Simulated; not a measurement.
# AlN: what the settings do to the optical spectrum

Settings are changed, step by step, from a base run on AlN. The cell comes from an older database entry, whose edges can differ from later determinations, mostly by under a per cent.

Main program and level: unnamed code; DFT, PBE, plane-wave PAW, default files, scalar-relativistic, independent-particle optical response without local fields.

This is a report of a sequence of runs, with most program output left out.

The database entry behind the starting cell differs from later determinations by our own check (inner coordinate u about 0.002 short), so it need not match the best structure at ambient conditions.

**1. The structure**

It takes space group P6_3mc (No. 186, hexagonal). Conventional cell: a = 3.113 Å, b = 3.113 Å, c = 4.981 Å, α = 90.00°, β = 90.00°, γ = 120.00°. Nearest to Al lie 4 N at 1.89 Å. N has 4 Al at 1.89 Å nearest. Farther neighbours and most contacts between anions are not listed.

Coordinates:

```cif
data_structure
_symmetry_space_group_name_H-M 'P6_3mc'
_symmetry_Int_Tables_number 186
_cell_length_a 3.1130
_cell_length_b 3.1130
_cell_length_c 4.9810
_cell_angle_alpha 90.000
_cell_angle_beta 90.000
_cell_angle_gamma 120.000
_cell_volume 41.80
loop_
_atom_site_label
_atom_site_type_symbol
_atom_site_symmetry_multiplicity
_atom_site_Wyckoff_symbol
_atom_site_fract_x
_atom_site_fract_y
_atom_site_fract_z
_atom_site_occupancy
Al1 Al 2 b 0.66667 0.33333 0.50000 1
N1 N 2 b 0.66667 0.33333 0.88000 1
```

**2. Spectrum**

The spectrum is a sum over vertical transitions between filled and empty bands at the fixed density, so many empty bands are needed.

Contents of input.yaml:

```yaml
crystal:
  lattice:
    - [3.113, 0.0, 0.0]
    - [-1.5565, 2.695937082, 0.0]
    - [0.0, 0.0, 4.981]
  atoms:
    - { symbol: Al, position: [0.6666666667, 0.3333333333, 0.5] }
    - { symbol: Al, position: [0.3333333333, 0.6666666667, 0.0] }
    - { symbol: "N", position: [0.6666666667, 0.3333333333, 0.88] }
    - { symbol: "N", position: [0.3333333333, 0.6666666667, 0.38] }
kpoints:
  mp_grid: { grid: [8, 8, 5] }
scf:
  occupations: { method: fixed }
hamiltonian:
  xc: pbe
  pseudopotentials: { kind: paw }
output:
  optics:
    e_range: [0, 20]
    de: 0.05
    sigma: 0.1
    nscf_kmesh: { grid: [12, 12, 6] }
    bands: { spectra_wanted_up_to: 20 }
```

The run is started by

```sh
dft run input.yaml --threads 4 --pin off --max-ram 8192MiB --backend cpu --events-out ev --progress --plain --runs-dir out
```

Run time: 14 s. Hardware: 4 threads of Arm Neoverse V1, shared host; peak memory 0.68 GiB.

Read-outs, printed or worked out from the files:

```
electronic dielectric constant ε∞, mean over x, y and z (by symmetry where fewer were run) : 4.651
absorption onset, first axis (α over 10⁴ cm⁻¹, or the direct gap if that lies higher)      : 4.380 eV
main peak of Im epsilon, first axis                                                        : 7.959 eV
least direct gap on the mesh                                                               : 4.213 eV
bands summed                                                                               : 31
spectra valid up to                                                                        : 30.30 eV
program's estimate of the k-sum error in Im epsilon                                        : 0.12 %
electrons in the f-sum                                                                     : 12.42
```

The Im ε has structure finer than the step of the table below, so its rows give means over 1 eV, whole bins alone (the curve runs from 0 to 20 eV). Peaks (eV: height): E ∥ x or y 8.0: 10.0, 10.8: 7.49, 11.8: 6.00; E ∥ z 6.7: 10.2, 7.5: 10.1, 9.9: 7.65, 10.6: 6.32, 11.8: 7.90.

Im ε against photon energy; means over each step:

| photon energy (eV) | E ∥ x or y | E ∥ z |
| --- | --- | --- |
| 3 | 0 | 0 |
| 4 | 0.0333 | 0.113 |
| 5 | 0.776 | 0.884 |
| 6 | 2.27 | 3.82 |
| 7 | 6.69 | 9.44 |
| 8 | 8.57 | 5.68 |
| 9 | 5.43 | 4.34 |
| 10 | 4.38 | 6.13 |
| 11 | 5.48 | 4.54 |
| 12 | 5.56 | 6.02 |
| 13 | 4.58 | 4.11 |
| 14 | 2.94 | 2.48 |
| 15 | 1.79 | 1.95 |
| 16 | 1.20 | 1.20 |
| 17 | 0.890 | 0.886 |
| 18 | 0.476 | 0.460 |
| 19 | 0.411 | 0.422 |

**3. Static response with local fields, r2SCAN**

Perturbation theory gives the static response with local fields and the functional's kernel, and it needs no empty bands.

This step: DFT, r2SCAN, plane-wave PAW, default files, scalar-relativistic, static field response by perturbation theory with local fields.

input.yaml: that of step 2 with these lines changed.

```diff
@@ -15,10 +15,4 @@
 hamiltonian:
-  xc: pbe
+  xc: r2scan
   pseudopotentials: { kind: paw }
-output:
-  optics:
-    e_range: [0, 20]
-    de: 0.05
-    sigma: 0.1
-    nscf_kmesh: { grid: [12, 12, 6] }
-    bands: { spectra_wanted_up_to: 20 }
+dielectric: {}
```

It took 25 s on 4 threads; peak memory 0.75 GiB; 95 s of CPU time.

This step gave:

| Quantity | Value |
| --- | --- |
| electronic dielectric constant ε∞, mean over x, y and z (by symmetry where fewer were run) | 4.207 |

ε∞ with local fields:

```
4.15 0.00 0.00
0.00 4.15 0.00
0.00 0.00 4.32
```

Diagonal elements. Born, by row:

| atom | Z*xx (e) | Z*yy (e) | Z*zz (e) |
| --- | --- | --- | --- |
| Al1 | 2.529 | 2.529 | 2.677 |
| Al2 | 2.529 | 2.529 | 2.677 |
| N3 | -2.529 | -2.529 | -2.677 |
| N4 | -2.529 | -2.529 | -2.677 |

The principal values of the ε∞ with local fields are 4.15, 4.15 and 4.32.

**4. Norm-conserving files**

Norm-conserving potentials need a higher cutoff and treat the core region otherwise than PAW, so they check the potentials.

This step: DFT, PBE, plane waves, norm-conserving files, scalar-relativistic, independent-particle optical response without local fields.

input.yaml: that of step 3 with these lines changed.

```diff
@@ -15,4 +15,10 @@
 hamiltonian:
-  xc: r2scan
-  pseudopotentials: { kind: paw }
-dielectric: {}
+  xc: pbe
+  pseudopotentials: { kind: nc }
+output:
+  optics:
+    e_range: [0, 20]
+    de: 0.05
+    sigma: 0.1
+    nscf_kmesh: { grid: [12, 12, 6] }
+    bands: { spectra_wanted_up_to: 20 }
```

Run time: 36 s. Hardware: 4 threads; peak memory 0.95 GiB; 2.4 min of CPU time.

Read-outs, printed or worked out from the files:

| Item | Value |
| --- | --- |
| electronic dielectric constant ε∞, mean over x, y and z (by symmetry where fewer were run) | 4.642 |
| absorption onset, first axis (α over 10⁴ cm⁻¹, or the direct gap if that lies higher) | 4.382 eV |
| main peak of Im epsilon, first axis | 7.948 eV |
| least direct gap on the mesh | 4.214 eV |
| spectra valid up to | 30.28 eV |
| program's estimate of the k-sum error in Im epsilon | 0.03 % |
| electrons in the f-sum | 12.30 |

The Im ε, E ∥ x or y has structure finer than the step of the table below, so its rows give means over 0.5 eV, whole bins alone (the curve runs from 0 to 20 eV). Peaks (eV: height): base run 7.95: 10.0, 10.80: 7.49, 11.80: 6.00; norm-conserving files 7.95: 10.1, 10.80: 7.44, 11.75: 5.99.

The runs together, line E ∥ x or y. Im ε, E ∥ x or y against photon energy; means over each step:

| photon energy (eV) | base run | norm-conserving files |
| --- | --- | --- |
| 4.0 | 4.3e-4 | 3.8e-4 |
| 4.5 | 0.326 | 0.323 |
| 5.0 | 0.800 | 0.796 |
| 5.5 | 1.04 | 1.04 |
| 6.0 | 2.08 | 2.10 |
| 6.5 | 4.51 | 4.53 |
| 7.0 | 6.73 | 6.76 |
| 7.5 | 8.52 | 8.59 |
| 8.0 | 9.20 | 9.23 |
| 8.5 | 6.40 | 6.36 |
| 9.0 | 5.77 | 5.77 |
| 9.5 | 4.04 | 4.02 |
| 10.0 | 4.55 | 4.57 |
| 10.5 | 5.29 | 5.28 |
| 11.0 | 5.90 | 5.83 |
| 11.5 | 4.85 | 4.86 |
| 12.0 | 5.52 | 5.53 |
| 12.5 | 5.41 | 5.40 |
| 13.0 | 4.70 | 4.64 |
| 13.5 | 3.52 | 3.47 |
| 14.0 | 2.95 | 2.91 |
| 14.5 | 2.43 | 2.40 |
| 15.0 | 1.74 | 1.72 |
| 15.5 | 1.39 | 1.37 |
| 16.0 | 1.19 | 1.17 |
| 16.5 | 1.03 | 1.02 |
| 17.0 | 0.945 | 0.938 |
| 17.5 | 0.612 | 0.613 |
| 18.0 | 0.460 | 0.455 |
| 18.5 | 0.440 | 0.435 |
| 19.0 | 0.411 | 0.407 |
| 19.5 | 0.371 | 0.369 |

ε∞ hardly moves (4.651 to 4.642), the least direct gap stays at 4.21 eV, the onset stays at 4.38 eV and the main peak hardly moves (7.959 to 7.948 eV), at 2.6 times the base run's time.

**5. What came out**

```yaml
electronic_dielectric_constant_eps_infinity_mean_over_x_y_and_z_by_symmetry_where_fewer_were_run_independent_particles: 4.65
absorption_onset_first_axis_alpha_over_1e4_cm_minus1_or_the_direct_gap_if_that_lies_higher: 4.38 eV
main_peak_of_im_epsilon_first_axis: 7.96 eV
electronic_dielectric_constant_eps_infinity_mean_over_x_y_and_z_by_symmetry_where_fewer_were_run_static_response_with_local_fields_r2scan: 4.21
```

In words: ε∞ changes by under 1 % in “norm-conserving files”. The absorption coefficient passes 10⁴ cm⁻¹ at 4.38 eV, in the ultraviolet, so the visible is passed. In the base spectrum excitons and phonon-assisted transitions are missing, and so are local fields; PBE gaps are as a rule too small, which pulls the onset down and ε∞ up. In the base run ε includes the program's bounded estimate of what the bands above those summed add.

[Logs are printed without paths, hosts, clocks, repeated set-up lines and the standing remarks that a program may print on its own settings, such as how far it seeks lower states.]

[Hosts, paths, dates, database ids (printed as entryN), source tags and the programs' standing remarks are cut or masked in the printed files.]
